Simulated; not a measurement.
# Charge state −1 of V_S in Li9S3N (Pm-3m), part 2 of 2

Wanted: the geometry of V_S at charge −1 in Li9S3N (Pm-3m), and the states that it brings. We take a cell of 104 host atoms with 1 S taken out.

Plane-wave PAW DFT, PBEsol; relaxation and single points of a defect supercell at fixed charge in a uniform background.

So far: Starting point; Relaxing the atoms, PBEsol.

### 3. Single point

Level of this step: plane-wave PAW DFT, PBEsol; single point of a charged defect supercell on the structure relaxed with PBEsol.

The relaxed structure is kept and the sampling changed to a 2×2×2 shifted mesh. This run also reports how far each state near the gap is spread, and the spin density at the nuclei.

The sampling is now a 2×2×2 shifted mesh.

qm1_M1.point/input.yaml reads:

```yaml
crystal:
  checkpoint: "../qm1_M1.relax.run"
  host: checkpoint
total_charge: -1
basis:
  ecutwfc: 420
  xc_grid: 2
hamiltonian:
  xc: pbesol
kpoints:
  mp_grid: { grid: [2, 2, 2], shift: [0.5, 0.5, 0.5] }
magnetization:
  spin_polarized: true
  initial_magnetization: 1
  spin_locking: { lock_magnetization: hard }
scf:
  occupations: { method: fermi_dirac, width: 0.01 }
  max_iter: 60
output:
  forces: true
  eigenvalues: true
  charged_corrections:
    epsilon: 4.54
    static_epsilon: 11.18
    defect_position: [0.25, 0.5, 0.75]
  eigenstates: { localisation: true }
  populations: true
  efg: {}
checkpoint:
  read: "../qm1_M1.relax.run"
  write: "../qm1_M1.point.run"
  compress: false
  write_wavefunctions: false
  write_every: 100000
```

The run is started by

```bash
$ dft run input.yaml --threads 4 --pin off --max-ram 7536MiB --backend cpu --events-out ev --progress --plain --runs-dir out
```

Numbers of over 12 decimals in the logs are rounded to 6 here.

Log:

```text
[...]
crystal.checkpoint: the structure is that of <dir>, a `relax` run, at its step 4: its result, under pbesol at a charge of -1 e; 103 atoms read, 0 with a starting moment; crystal.structure_sha256 for this input is
[...]
Crystal: 103 atoms, lattice volume = 1298.402 Å³
Basis set: ecut = 420 eV, 25413 PW (Γ), exchange–correlation on 150×150×150 points (8 copies of the dense FFT grid, shifted against one another)
Bands: 301, of which v1, the nominal top of the filled ones, is band 198 counted from 1 (197 counted from 0)
Symmetry: 1 space group operations
[...]
k-points: 4 of 8 (time reversal used)
[...]
Starting moments: Σ|m| = 1 μB on 103 of 103 sites; this step starts from the density that it was given
[...]
SCF iter   8: F=-38096.111710 eV  HF=-38096.111710 eV  |F-HF|=5.82e-10  |Δ(HF+E_count)|=   1.18e-9  Δρ=1.96e-7 (↑1.11e-7 ↓1.96e-7)  dr2=8.65e-10  dr2_m=1.38e-10  M=1.000 μB ∫|m|=1.188 μB  ethr=2.93e-12  ⟨swp⟩=3.0  Hψ=3337  notcnv=0
SCF 1 converged in 8 iterations: F = -38096.111710 eV  dr2 = 8.65e-10
[...]
SCF converged after 8 iterations
Stability checked in part: among states of this total moment the steps that led to this state did not find it unstable. No probe was made; neither looks for a lower state of another moment (fixed_total_moment; see scf.lower_state_search)
Magnetization: 1.0000 μB (198.0000 up, 197.0000 down)
Absolute magnetization: 1.1874 μB (∫|ρ↑−ρ↓|, with the PAW one-centre terms)
[...]
Per-site moments (μB) at R_I (Å): [(0.00207159, 0.844519), (0.00209637, 0.845796), (0.00200806, 0.841754), [... 100 left out ...]
Free energy (F): -38096.111710 eV
[...]
Internal energy: -38096.111444 eV  (E = F + TS)
E sigma→0 (E₀):  -38096.111577 eV
Entropy (-TS):   -0.000266 eV (-0.003 meV/atom)
Fermi energy:    6.404671 (↑ 6.404870, ↓ 5.621693) eV
[...]
--- Forces (eV/Å), atoms counted from 1 ---
  atom   1  Li     0.00017033    -0.00548660    -0.00685373
  atom   2  Li    -0.00467022    -0.00423298    -0.00088215
  [... 13 atoms left out ...]
  atom  16  Li     0.00563923     0.00549320     0.00556250
  atom  17  Li    -0.00265182    -0.00697207    -0.00239269
  [... 1 atom left out ...]
  atom  19  Li    -0.00298664     0.00109849     0.00772557
  atom  20  Li     0.00051572    -0.00815258     0.00283564
  atom  21  Li     0.00837051    -0.00067833    -0.00603319
  [... 18 atoms left out ...]
  atom  40  Li     0.00107423     0.00607465     0.01064058
  atom  41  Li    -0.00710580    -0.00179322    -0.00114411
  [... 2 atoms left out ...]
  atom  44  Li    -0.00008933     0.00363329    -0.00088661
  [... 1 atom left out ...]
  atom  46  Li     0.00098116     0.01791098    -0.00423779
  [... 1 atom left out ...]
  atom  48  Li     0.00786499     0.00079373    -0.00897182
  [... 55 atoms left out ...]
  max |Σ_I F_I| component: 8.77e-6 eV/Å
--- PAW observables at the nuclei: V_zz in 10²¹ V/m², potentials from the cell's mean, atoms counted from 1 ---
  [... 30 lines on atoms farther from the defect left out ...]
  atom  16  Li V_zz =    -0.256651   η = 0.1289   by run symmetry: allowed
            electrostatic potential = -165.855840 V   contact ρ = 93.111970 e/Å³   contact ρ_s (e/Å³): all electrons +0.002839, valence +0.002845
  atom  17  Li V_zz =    -0.257925   η = 0.1098   by run symmetry: allowed
[...]
atom  19  Li V_zz =    -0.258345   η = 0.1187   by run symmetry: allowed
[...]
atom  20  Li V_zz =    -0.018737   η = 0.0543   by run symmetry: allowed
[...]
atom  21  Li V_zz =    -0.259856   η = 0.1216   by run symmetry: allowed
[...]
atom  40  Li V_zz =    -0.258675   η = 0.1087   by run symmetry: allowed
[...]
atom  41  Li V_zz =    -0.257804   η = 0.1233   by run symmetry: allowed
[...]
atom  44  Li V_zz =    -0.258714   η = 0.1160   by run symmetry: allowed
[...]
atom  46  Li V_zz =    -0.019037   η = 0.0734   by run symmetry: allowed
[...]
atom  48  Li V_zz =    -0.261351   η = 0.1193   by run symmetry: allowed
[...]
--- Charged-cell corrections in eV (Makov–Payne, q = -1.000 e, ε = 4.540 of the electrons, 11.180 with the ions) ---
[...]
E_corr1          = +0.412447  (monopole, q²α_M/2εL)
  F Makov-Payne    = n/a  (the rows are of the electrons' constant alone; dft place-levels tells what screens the charge)
[...]
--- Band table (eV; the first three rows and the last of 8) ---
[...]
[... further k-points left out ...]
--- Löwdin populations: 103 sites ---
  site symbol       q [e]    m [muB]
     0     Li      2.3640     0.0036
     1     Li      2.3641     0.0036
  [... 13 atoms left out ...]
    15     Li      2.4404     0.0080
    16     Li      2.4427     0.0082
  [... 1 atom left out ...]
    18     Li      2.4408     0.0083
    19     Li      2.4109    -0.0018
    20     Li      2.4405     0.0082
  [... 18 atoms left out ...]
    39     Li      2.4430     0.0081
    40     Li      2.4410     0.0081
  [... 2 atoms left out ...]
    43     Li      2.4418     0.0084
  [... 1 atom left out ...]
    45     Li      2.4117    -0.0018
  [... 1 atom left out ...]
    47     Li      2.4402     0.0083
  [... 55 atoms left out ...]
  spilling = 0.018676 (of n_electrons = 395.000000)
```

It took 4.9 min on 4 threads of Intel Xeon 6975P-C (Granite Rapids), shared host; peak memory 6.8 GiB; 19 min of CPU time.

Reading the cycles: dr2 is the Hartree energy of the density residual (eV), the measure of convergence; HF is the Harris–Foulkes estimate of the energy, which meets the free energy F at convergence.

Under PBEsol at a 2×2×2 shifted mesh the largest force component on this structure is 0.02 eV/Å.

States next to the filling edge at the first k-point, on the run's own zero (eigenstates.tsv). The participation number counts the atoms that a state is spread over, of 103; bands count from 0.

| spin | band | energy (eV) | occupation | participation | largest share on | share |
| --- | --- | --- | --- | --- | --- | --- |
| down | 191 | 3.298 | 1.00 | 20.9 | N103 | 0.11 |
| down | 192 | 3.308 | 1.00 | 14.4 | N64 | 0.16 |
| down | 193 | 3.329 | 1.00 | 20.7 | N39 | 0.08 |
| down | 194 | 3.399 | 1.00 | 19.4 | N90 | 0.13 |
| down | 195 | 3.402 | 1.00 | 25.3 | N90 | 0.08 |
| down | 196 | 4.743 | 1.00 | 17.3 | Li41 | 0.08 |
| down | 197 | 6.499 | 0.00 | 90.8 | Li19 | 0.01 |
| down | 198 | 6.524 | 0.00 | 90.2 | Li40 | 0.02 |
| down | 199 | 6.827 | 0.00 | 34.9 | Li20 | 0.08 |
| down | 200 | 6.977 | 0.00 | 62.9 | Li17 | 0.04 |
| down | 201 | 7.151 | 0.00 | 38.7 | Li16 | 0.08 |
| up | 192 | 3.304 | 1.00 | 15.2 | N64 | 0.16 |
| up | 193 | 3.330 | 1.00 | 20.8 | N39 | 0.08 |
| up | 194 | 3.395 | 1.00 | 19.1 | N90 | 0.13 |
| up | 195 | 3.402 | 1.00 | 25.5 | N13 | 0.07 |
| up | 196 | 4.717 | 1.00 | 17.5 | Li41 | 0.08 |
| up | 197 | 6.340 | 1.00 | 90.9 | Li19 | 0.01 |
| up | 198 | 6.470 | 0.00 | 90.0 | Li40 | 0.02 |
| up | 199 | 6.811 | 0.00 | 38.3 | Li20 | 0.08 |
| up | 200 | 6.917 | 0.00 | 69.0 | Li17 | 0.05 |
| up | 201 | 7.076 | 0.00 | 36.9 | Li16 | 0.07 |
| up | 202 | 7.111 | 0.00 | 30.6 | Li48 | 0.08 |

Under PBEsol at the first k-point of a 2×2×2 shifted mesh, the highest filled state is spin up, spread over 91 of 103 atoms, and the lowest empty one, 0.13 eV above it, is spin up, spread over 90 of 103 atoms.

Valence electrons by atom (Löwdin), nearest atoms first, with the excess over far atoms of the same element, which can also hold differences between inequivalent host sites (the log counts sites from 0):

| atom | distance from the centre (Å) | electrons | excess |
| --- | --- | --- | --- |
| Li40 | 2.45 | 2.443 | 0.077 |
| Li17 | 2.45 | 2.443 | 0.077 |
| Li41 | 2.46 | 2.441 | 0.075 |
| Li48 | 2.46 | 2.440 | 0.075 |
| Li21 | 2.46 | 2.441 | 0.075 |
| Li44 | 2.47 | 2.442 | 0.076 |
| Li16 | 2.47 | 2.440 | 0.075 |
| Li19 | 2.47 | 2.441 | 0.075 |

The atoms' spheres hold 0.11 of the 1 μB, none over 0.01 μB.

Isotropic hyperfine couplings from the contact spin densities (Fermi contact term with core polarisation, no dipolar part), the largest:

| atom | isotope | distance from the centre (Å) | contact spin density (e/Å³) | A (MHz) |
| --- | --- | --- | --- | --- |
| S11 | 33S | 6.68 | 0.345 | 17.6 |
| S88 | 33S | 6.68 | 0.345 | 17.6 |
| S62 | 33S | 6.68 | 0.345 | 17.6 |
| S37 | 33S | 6.67 | 0.345 | 17.5 |
| S75 | 33S | 3.86 | 0.322 | 16.4 |
| S101 | 33S | 3.86 | 0.321 | 16.4 |
| S50 | 33S | 3.85 | 0.321 | 16.3 |
| S24 | 33S | 3.85 | 0.321 | 16.3 |
| S74 | 33S | 6.67 | 0.314 | 16.0 |
| S100 | 33S | 6.67 | 0.313 | 15.9 |

From the caveats of place-levels on the PBEsol run of this state at a 2×2×2 shifted mesh, each cut to its opening words:

- charge −1 (1 μB): it parts from the run at its places by a charge that spreads by about 5.3 Å along one vector (1.9 Å or more is wide), by its potential at epsilon 4.54, taken [...]
- charge −1 (1 μB): a band-filling correction moves a carrier to the host's band edge, which changes its energy by -0.583 eV
- charge −1 (1 μB): its displacements don't fall off away from the defect: farther atoms stand 0.01 Å off the host's places

### 4. What came out

| Quantity | Value |
| --- | --- |
| charge | −1 |
| total moment | 1.00 μB, locked in the input |
| energy gained in the first finished relaxation of this state as set up | 0.60 eV, from the randomly displaced start |
| largest displacement from the ideal sites | 0.11 Å |
| atoms nearest to the centre | Li 2.45, Li 2.45, Li 2.46, Li 2.46, Li 2.46, Li 2.47, Li 2.47, Li 2.47 Å |
| highest filled state at the first k-point | spin up, spread over 91 of 103 atoms |
| lowest empty state at the first k-point | 0.13 eV above it, spin up, spread over 90 of 103 atoms |

In words: At charge −1 the cell relaxes by 0.60 eV from its start (a figure that depends in part on that start) in its first finished relaxation; after the last one (PBEsol) atoms stand up to 0.11 Å from the ideal sites; at the first k-point the highest filled state is spread over 91 of 103 atoms and the lowest empty one lies 0.13 eV above it. place-levels (PBEsol) holds charge −1 at 1 μB, and puts (0/−1) at 2.43 eV (with band filling) above the valence top, with a gap of 2.37 eV. The energy fell by 0.603 eV from the randomly displaced start; against the sites as typed, Li20 ends farthest off, by 0.11 Å, once the mean shift is taken out. Against a neutral run at the same places, place-levels reads the difference in charge as wide (5.27 Å where it is widest against the cell, wide from 1.89 Å); the carrier so read can be that of either run. Under PBEsol at a 2×2×2 shifted mesh, the place-levels run that reads this state adds a band-filling term of -0.58 eV, which it does where it finds carriers beyond a band edge of the host. Under PBEsol the spin or a carrier reads as spread out; as far as it is, those hyperfine couplings shrink as the cell grows and aren't those of a centre alone. What this leaves open: PBEsol makes the gap too small and tends to spread out bound carriers.

[Logs are printed without paths, hosts, clocks, repeated set-up lines and the standing remarks that a program may print on its own settings, such as how far it seeks lower states.]

[Hosts, paths, dates, database ids (printed as entryN), source tags and the programs' standing remarks are cut or masked in the printed files.]

[A defect's name tells the site on which it was built; relaxed atoms can leave that site.]

[For some hosts the program warned that the k-mesh of the response run may be too coarse for force constants and the static dielectric constant; such warnings are not shown here.]
